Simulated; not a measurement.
# ZrO2 (P2_1/c): Si_O, q = −1, part 2 of 2

Wanted: the geometry of Si_O at charge −1 in ZrO2 (P2_1/c), and the states that it brings. We take a cell of 96 host atoms with 1 O taken out and 1 Si put in.

Plane-wave PAW DFT, r2SCAN; relaxation and single points of a defect supercell at fixed charge in a uniform background.

So far: The starting structure; Relaxing the atoms, r2SCAN.

### 3. Single point on the relaxed structure

Level of this step: plane-wave PAW DFT, r2SCAN; single point of a charged defect supercell on the structure relaxed with r2SCAN; PAW set soft_1.

The relaxed structure is kept and the sampling changed to a 2×2×2 shifted mesh. This run also reports how far each state near the gap is spread, and the spin density at the nuclei.

The sampling is now a 2×2×2 shifted mesh.

qm1_M1.point/input.yaml

```yaml
crystal:
  checkpoint: "../qm1_M1.relax.run"
  host: checkpoint
total_charge: -1
basis:
  ecutwfc: 500
  xc_grid: 2
hamiltonian:
  xc: r2scan
  pseudopotentials: { kind: paw, paw: { folder: soft_1 } }
kpoints:
  mp_grid: { grid: [2, 2, 2], shift: [0.5, 0.5, 0.5] }
magnetization:
  spin_polarized: true
  initial_magnetization: 1
  spin_locking: { lock_magnetization: hard }
scf:
  occupations: { method: fermi_dirac, width: 0.01 }
  max_iter: 60
output:
  forces: true
  eigenvalues: true
  charged_corrections:
    epsilon: [[5.41, 0.0, 0.17], [0.0, 5.46, 0.0], [0.17, 0.0, 5.06]]
    static_epsilon: [[24.57, 0.0, 1.56], [0.0, 22.75, 0.0], [1.56, 0.0, 17.9]]
    defect_position: [0.465398, 0.416844, 0.577988]
  eigenstates: { localisation: true }
  populations: true
  efg: {}
  band_densities: [{ bands: [v1, v1] }, { bands: [c1, c1] }]
  write_density: true
  write_potential: true
  volumetric_format: npy
checkpoint:
  read: "../qm1_M1.relax.run"
  write: "../qm1_M1.point.run"
  compress: false
  write_wavefunctions: false
  write_every: 100000
```

Run with:

```
> dft run input.yaml --threads 4 --pin off --max-ram 15073MiB --backend cpu --events-out ev --progress --plain --runs-dir out
```

Numbers of over 12 decimals in the logs are rounded to 6 here.

Output:

```text
[...]
crystal.checkpoint: the structure is that of <dir>, a `relax` run, at its step 14: its result, under r2scan at a charge of -1 e; 96 atoms read, 0 with a starting moment; crystal.structure_sha256 for this input is
Zr: output.efg is read without spin–orbit coupling, which moves field gradients at and beside such atoms by some per cent and up to a factor of two; PAW files take it under magnetization.noncollinear and magnetization.spin_orbit
[...]
Crystal: 96 atoms, lattice volume = 1132.759 Å³
Basis set: ecut = 500 eV, 28759 PW (Γ), exchange–correlation on 160×160×160 points (8 copies of the dense FFT grid, shifted against one another)
Bands: 480, of which v1, the nominal top of the filled ones, is band 384 counted from 1 (383 counted from 0)
Symmetry: 1 space group operations
[...]
k-points: 4 of 8 (time reversal used)
[...]
Stability of the state it starts from, as read at its close in the collinear treatment: not read, because the mixer in use, unlike msr1, does not test its closes by its own steps (another_mixer); its run was given moments
Starting moments: Σ|m| = 1 μB on 96 of 96 sites; this step starts from the density that it was given
[...]
SCF iter   6: F=-170873.412105 eV  HF=-170873.412105 eV  |F-HF|=8.73e-10  |Δ(HF+E_count)|=   3.25e-8  Δρ=1.06e-6 (↑1.06e-6 ↓1.06e-6)  dr2=4.46e-8  dr2_τ=5.27e-10  dr2_m=3.91e-10  M=1.000 μB ∫|m|=1.196 μB  ethr=1.30e-11  ⟨swp⟩=9.1  Hψ=20897  notcnv=0
SCF 1 converged in 6 iterations: F = -170873.412105 eV  dr2 = 4.46e-8
[...]
this state was not tested for a lower state beside it, because the mixer in use, unlike msr1, does not test its closes by its own steps (another_mixer; see scf.mixing.algorithm and scf.lower_state_search)
SCF converged after 6 iterations
Magnetization: 1.0000 μB (384.0000 up, 383.0000 down)
Absolute magnetization: 1.2070 μB (∫|ρ↑−ρ↓|, with the PAW one-centre terms)
[...]
Per-site moments (μB) at R_I (Å): [(0.016111, 0.846664), (0.000298024, 0.844447), (-0.000285177, 0.852357), [... 93 left out ...]
Free energy (F): -170873.412105 eV
[...]
Internal energy: -170873.412105 eV  (E = F + TS)
E sigma→0 (E₀):  -170873.412105 eV
Fermi energy:    13.528462 (↑ 13.676106, ↓ 13.466400) eV
[...]
--- Forces (eV/Å), atoms counted from 1 ---
  atom   1  Zr     0.00790551     0.00754620     0.00042169
  atom   2  Zr    -0.00796854     0.00502379     0.00927421
  [... 7 atoms left out ...]
  atom  10  O     -0.00026953     0.00013050     0.00671102
  atom  11  O     -0.00277317    -0.00022439    -0.00257426
  [... 2 atoms left out ...]
  atom  14  Zr    -0.01077376     0.01407804    -0.00694654
  [... 9 atoms left out ...]
  atom  24  Si    -0.00470094     0.01005122     0.00131550
  [... 41 atoms left out ...]
  atom  66  O      0.01293950    -0.00867740     0.00242974
  [... 1 atom left out ...]
  atom  68  O     -0.00323888    -0.00185040     0.00400940
  [... 8 atoms left out ...]
  atom  77  O     -0.00529931    -0.00111668    -0.00474269
  [... 10 atoms left out ...]
  atom  88  Zr     0.01615422     0.00331637     0.00121820
  [... 1 atom left out ...]
  atom  90  O      0.00080503    -0.00678020    -0.00310399
  [... 6 atoms left out ...]
  max |Σ_I F_I| component: 8.37e-4 eV/Å
--- PAW observables at the nuclei: V_zz in 10²¹ V/m², potentials from the cell's mean, atoms counted from 1 ---
  atom   1  Zr V_zz =    +5.588292   η = 0.3807   by run symmetry: allowed
            electrostatic potential = -5924.876851 V   contact ρ = 508395.213880 e/Å³   contact ρ_s (e/Å³): all electrons -0.049295, valence -0.012572
  [... 16 lines on atoms farther from the defect left out ...]
  atom  10  O  V_zz =    +1.491926   η = 0.6856   by run symmetry: allowed
[...]
atom  11  O  V_zz =    -1.778764   η = 0.9297   by run symmetry: allowed
[...]
atom  14  Zr V_zz =    -7.362145   η = 0.7531   by run symmetry: allowed
[...]
atom  24  Si V_zz =    +9.821469   η = 0.3492   by run symmetry: allowed
[...]
atom  66  O  V_zz =    +1.234515   η = 0.9944   by run symmetry: allowed
[...]
atom  68  O  V_zz =    +1.756909   η = 0.0864   by run symmetry: allowed
[...]
atom  77  O  V_zz =    +1.452348   η = 0.9535   by run symmetry: allowed
[...]
atom  88  Zr V_zz =    -7.434304   η = 0.3985   by run symmetry: allowed
[...]
atom  90  O  V_zz =    -1.715973   η = 0.8322   by run symmetry: allowed
[...]
F Makov-Payne    = n/a  (the rows are of the electrons' constant alone; dft place-levels tells what screens the charge)
[...]
--- Band table (eV; the first three rows and the last of 8) ---
[...]
[... further k-points left out ...]
--- Löwdin populations: 96 sites ---
  site symbol       q [e]    m [muB]
     0     Zr     10.5893     0.0469
     1     Zr     10.4554     0.0010
  [... 7 atoms left out ...]
     9      O      6.7433    -0.0021
    10      O      6.7063     0.0042
  [... 2 atoms left out ...]
    13     Zr     10.6923     0.2309
  [... 9 atoms left out ...]
    23     Si      4.3647     0.4508
  [... 41 atoms left out ...]
    65      O      6.7147     0.0107
  [... 1 atom left out ...]
    67      O      6.7294     0.0070
  [... 8 atoms left out ...]
    76      O      6.7036     0.0058
  [... 10 atoms left out ...]
    87     Zr     10.7308     0.0191
  [... 1 atom left out ...]
    89      O      6.7112     0.0669
  [... 6 atoms left out ...]
  spilling = 0.004217 (of n_electrons = 767.000000)
--- Band densities, each state counted as filled ---
  window                                       electrons  max residual (eV)  cut levels
  bands: [v1, v1]                    1.000000 + 1.000000             1.3e-4           0
  bands: [c1, c1]                    1.000000 + 1.000000             7.2e-5           0
```

Wall time 9.8 min (4 threads of Arm Neoverse V2, shared host); peak memory 12 GiB; 37 min of CPU time.

Under r2SCAN at a 2×2×2 shifted mesh the largest force component on this structure is 0.02 eV/Å.

From eigenstates.tsv, first k-point; energies on the run's zero. The participation number counts the atoms that a state is spread over, of 96; bands count from 0.

| spin | band | energy (eV) | occupation | participation | largest share on | share |
| --- | --- | --- | --- | --- | --- | --- |
| down | 377 | 9.780 | 1.00 | 45.2 | O42 | 0.08 |
| down | 378 | 9.841 | 1.00 | 37.1 | O90 | 0.06 |
| down | 379 | 9.968 | 1.00 | 22.9 | O23 | 0.10 |
| down | 380 | 10.000 | 1.00 | 22.3 | O42 | 0.08 |
| down | 381 | 12.116 | 1.00 | 6.1 | Si24 | 0.37 |
| down | 382 | 12.862 | 1.00 | 5.9 | Si24 | 0.38 |
| down | 383 | 14.062 | 0.00 | 10.6 | Si24 | 0.24 |
| down | 384 | 14.401 | 0.00 | 57.8 | Zr52 | 0.04 |
| down | 385 | 14.486 | 0.00 | 51.0 | Zr38 | 0.04 |
| down | 386 | 14.627 | 0.00 | 44.7 | Zr14 | 0.07 |
| down | 387 | 14.666 | 0.00 | 51.3 | Zr26 | 0.04 |
| up | 378 | 9.813 | 1.00 | 39.7 | O42 | 0.05 |
| up | 379 | 9.939 | 1.00 | 19.9 | O12 | 0.09 |
| up | 380 | 9.998 | 1.00 | 20.7 | O42 | 0.09 |
| up | 381 | 11.999 | 1.00 | 6.0 | Si24 | 0.37 |
| up | 382 | 12.740 | 1.00 | 5.8 | Si24 | 0.38 |
| up | 383 | 12.987 | 1.00 | 5.8 | Si24 | 0.36 |
| up | 384 | 14.375 | 0.00 | 52.3 | Zr88 | 0.06 |
| up | 385 | 14.445 | 0.00 | 52.7 | Zr49 | 0.04 |
| up | 386 | 14.596 | 0.00 | 43.5 | Zr14 | 0.08 |
| up | 387 | 14.657 | 0.00 | 51.4 | Zr88 | 0.05 |
| up | 388 | 14.693 | 0.00 | 52.5 | Zr52 | 0.04 |

Under r2SCAN at the first k-point of a 2×2×2 shifted mesh, the highest filled state is spin up, spread over 6 of 96 atoms, and the lowest empty one, 1.08 eV above it, is spin down, spread over 11 of 96 atoms.

Valence electrons by atom (Löwdin), nearest atoms first, with the excess over far atoms of the same element, which can also hold differences between inequivalent host sites (the log counts sites from 0):

| atom | distance from the centre (Å) | electrons | excess |
| --- | --- | --- | --- |
| Si24 | 1.06 | 4.365 | - |
| Zr1 | 2.16 | 10.589 | 0.127 |
| Zr14 | 2.28 | 10.692 | 0.230 |
| Zr88 | 2.31 | 10.731 | 0.268 |
| O10 | 2.60 | 6.743 | 0.015 |
| O77 | 2.60 | 6.704 | -0.024 |
| O66 | 2.75 | 6.715 | -0.013 |
| O11 | 2.76 | 6.706 | -0.022 |

The largest moments in the atoms' spheres: Si24 0.23, Zr14 0.10, O90 0.06, O43 0.04, Zr1 0.02, O23 0.02 μB.

Contact couplings A = (2/3) μ0 ge μB gN μN ρs / (2S h), for each element's most abundant magnetic isotope:

| atom | isotope | distance from the centre (Å) | contact spin density (e/Å³) | A (MHz) |
| --- | --- | --- | --- | --- |
| Zr14 | 91Zr | 2.28 | 2.35 | -145.2 |
| Si24 | 29Si | 1.06 | 0.975 | -128.4 |
| O90 | 17O | 3.04 | 0.525 | -47.1 |
| O43 | 17O | 3.06 | 0.426 | -38.3 |
| O45 | 17O | 3.73 | 0.193 | -17.3 |
| O21 | 17O | 4.38 | 0.162 | -14.5 |
| Zr88 | 91Zr | 2.31 | -0.174 | 10.8 |
| O66 | 17O | 2.75 | 0.0927 | -8.3 |
| Zr27 | 91Zr | 5.02 | 0.114 | -7.1 |
| O23 | 17O | 3.21 | 0.0709 | -6.4 |

Spin density in the bc plane at fractional x = 0.465, through the centre, with atoms of O and Si within 0.45 Å of it.

Values in e/Å³, 13 rows by 16 columns, each cell a mean:
```
0.00 0.00 0.00 0.00 0.00 0.00 0.00 0.00 0.00 0.00 0.00 0.00 0.00 0.00 0.00 0.00
0.00 0.00 0.00 0.00 0.01 0.01 0.00 0.00 0.00 0.00 0.00 0.00 0.00 0.00 0.00 0.00
0.00 0.00 0.00 0.00 0.00 0.01 0.00 0.00 0.00 0.00 0.00 0.00 0.00 0.00 0.00 0.00
0.00 0.00 0.00 0.00 0.01 0.05 0.06 0.01 0.03 0.02 0.00 0.00 0.00 0.00 0.00 0.00
0.00 0.00 0.00 0.00 0.02 0.10 0.13 0.02 0.06 0.04 0.00 0.00 0.00 0.00 0.00 0.00
0.00 0.00 0.00 0.00 0.01 0.03 0.02 0.00 0.06 0.03 0.00 0.00 0.00 0.00 0.00 0.00
0.00 0.00 0.00 0.00 0.00 0.00 0.00 0.00 0.01 0.00 0.00 0.00 0.00 0.00 0.00 0.00
0.00 0.00 0.00 0.00 0.00 0.00 0.00 0.00 0.00 0.00 0.00 0.00 0.00 0.00 0.00 0.00
0.00 0.00 0.00 0.00 0.00 0.01 0.00 0.00 0.00 0.00 0.00 0.00 0.00 0.00 0.00 0.00
0.00 0.00 0.00 0.00 0.00 0.00 0.00 0.00 0.00 0.00 0.00 0.00 0.00 0.00 0.00 0.00
0.00 0.00 0.00 0.00 0.00 0.00 0.00 0.00 0.00 0.00 0.00 0.00 0.00 0.00 0.00 0.00
0.00 0.00 0.00 0.00 0.00 0.00 0.00 0.00 0.00 0.00 0.00 0.00 0.00 0.00 0.00 0.00
0.00 0.00 0.00 0.00 0.00 0.00 0.00 0.00 0.00 0.00 0.00 0.00 0.00 0.00 0.00 0.00
```
Columns run along b (10.5 Å), rows up along c (10.7 Å). Atoms in or near the plane, at fractional coordinates: O at (0.33, 0.33), O at (0.42, 0.08), O at (0.30, 0.85), Si at (0.48, 0.65), O at (0.83, 0.33), O at (0.92, 0.08), O at (0.83, 0.83), O at (0.93, 0.58).

Valence density in the bc plane at fractional x = 0.465, through the centre, with atoms of O and Si within 0.45 Å of it. It is the smooth field of the valence electrons, not physical close to the nuclei.

Values in e/Å³, 13 rows by 16 columns, each cell a mean:
```
0.5 0.5 0.1 0.1 0.3 0.3 0.2 0.3 0.4 0.7 0.3 0.1 0.1 0.2 0.2 0.3
0.6 0.6 0.2 0.4 3.5 3.4 0.5 0.3 0.5 0.7 0.3 0.1 1.2 3.2 0.9 0.3
0.1 0.1 0.1 0.3 1.5 1.4 0.3 0.2 0.2 0.1 0.1 0.2 1.6 4.3 1.0 0.1
0.0 0.1 0.4 0.4 0.2 0.2 0.3 0.4 0.3 0.2 0.2 0.3 0.3 0.3 0.2 0.1
0.2 0.2 0.9 0.9 0.3 0.2 0.4 0.3 0.3 0.2 0.5 0.7 0.5 0.3 1.4 1.3
0.4 0.1 0.2 0.2 0.1 0.1 0.2 0.4 0.3 0.1 0.1 0.2 0.1 0.5 4.0 4.0
0.2 0.2 0.1 0.0 0.0 0.1 0.1 0.2 0.2 0.2 0.1 0.0 0.0 0.1 0.5 0.5
0.6 1.0 0.3 0.1 0.4 0.9 0.4 0.4 0.6 0.7 0.2 0.1 0.4 0.8 0.4 0.3
0.2 0.3 0.1 0.2 2.0 5.7 1.4 0.2 0.2 0.3 0.1 0.2 2.0 5.7 1.4 0.2
0.0 0.1 0.1 0.2 0.6 1.2 0.4 0.1 0.0 0.1 0.1 0.2 0.6 1.3 0.4 0.1
0.1 0.2 0.7 0.7 0.4 0.2 0.3 0.3 0.1 0.2 0.7 0.7 0.4 0.2 0.3 0.2
0.2 0.1 0.5 0.5 0.3 0.6 4.1 3.2 0.3 0.1 0.4 0.4 0.2 0.7 4.2 2.9
0.2 0.1 0.1 0.1 0.1 0.3 2.0 1.7 0.3 0.1 0.1 0.1 0.1 0.4 2.3 1.6
```
Columns run along b (10.5 Å), rows up along c (10.7 Å). Atoms in or near the plane, at fractional coordinates: O at (0.33, 0.33), O at (0.42, 0.08), O at (0.30, 0.85), Si at (0.48, 0.65), O at (0.83, 0.33), O at (0.92, 0.08), O at (0.83, 0.83), O at (0.93, 0.58).

Electrostatic potential energy in the bc plane at fractional x = 0.465, through the centre, with atoms of O and Si within 0.45 Å of it. With pseudopotentials it is smooth inside the atoms' cores, unlike the true potential.

Ten even steps from '0' (-24 eV) to '9' (17 eV), each cell a mean:
```
78999999999987788999999999877
67899999878875577799999999866
67799995104875567799999546876
88999993003887788999995001787
99999997447998899999996002899
99999998899988889999988668999
99999888889853258999887789999
99998677788612316898765678999
99998678888712316898776677447
89999998899853358999887884001
89999999999998889999998995003
89999999999998899999999999768
78899999999987788999999999887
67789999999876567899999999866
67789999734776567899999536876
78999998200487788999995001787
99999998300599899999996002899
99999998867999999999988768999
99999887788999999999877789999
99998776678999999997766689999
99998776678535999997776687448
99999987786000699999887882003
99999999998201799999999994004
89999999999867899999999998768
```
Columns run along b (10.5 Å; values clipped at the 3rd and 97th percentile), rows up along c (10.7 Å). Atoms in or near the plane, at fractional coordinates: O at (0.33, 0.33), O at (0.42, 0.08), O at (0.30, 0.85), Si at (0.48, 0.65), O at (0.83, 0.33), O at (0.92, 0.08), O at (0.83, 0.83), O at (0.93, 0.58).

From the caveats of place-levels on the r2SCAN run of this state at a 2×2×2 shifted mesh, each cut to its opening words:

- charge −1 (1 μB): its alignment with the host at atomic sites is doubtful: the mean over the far sites moves by +0.0611 eV from their farther parts to their nearer, more than [...]
- charge −1 (1 μB): the far atoms show a dipole or second moment of the defect's charge, for which the correction takes or leaves out 0.084 eV: further moments aren't read, and [...]
- charge −1 (1 μB): flagged: stability check not made

### 4. Results

```json
{
  "charge": "−1",
  "total moment": "1.00 μB, locked in the input",
  "energy gained in the first finished relaxation of this state as set up": "9.19 eV, from the randomly displaced start",
  "largest displacement from the ideal sites": "1.07 Å",
  "neighbours of Si24": "O 2.43, Zr 2.45, Zr 2.50, Zr 2.76, Zr 2.77, O 2.78, O 2.78, O 2.79 Å",
  "move of Si24 off its site": "1.07 Å",
  "highest filled state at the first k-point": "spin up, spread over 6 of 96 atoms",
  "lowest empty state at the first k-point": "1.08 eV above it, spin down, spread over 11 of 96 atoms",
  "largest contact hyperfine coupling": "-145 MHz (91Zr, Zr14)"
}
```

At charge −1 the cell relaxes by 9.19 eV from its start (a figure that depends in part on that start) in its first finished relaxation; after the last one (r2SCAN) atoms stand up to 1.07 Å from the ideal sites; at the first k-point the highest filled state is spread over 6 of 96 atoms and the lowest empty one lies 1.08 eV above it. place-levels (r2SCAN) holds charge −1 at 1 μB, and puts (0/−1) at 4.05 eV (no change of the lowest state) and (−1/−2) at 3.58 eV (no change of the lowest state) above the valence top, with a gap of 4.16 eV. The energy fell by 9.190 eV from the randomly displaced start; against the sites as typed, Si24 ends farthest off, by 1.07 Å, once the mean shift is taken out. Si24 ends 1.06 Å from where it was put, so the defect's name tells the start alone. Against a neutral run at the same places, place-levels reads the difference in charge as narrow (1.65 Å where it is widest against the cell, wide from 1.81 Å); the carrier so read can be that of either run. What this leaves open: r2SCAN makes the gap too small and tends to spread out bound carriers.

[Logs are printed without paths, hosts, clocks, repeated set-up lines and the standing remarks that a program may print on its own settings, such as how far it seeks lower states.]

[Hosts, paths, dates, database ids (printed as entryN), source tags and the programs' standing remarks are cut or masked in the printed files.]

[A defect's name tells the site on which it was built; relaxed atoms can leave that site.]

[For some hosts the program warned that the k-mesh of the response run may be too coarse for force constants and the static dielectric constant; such warnings are not shown here.]
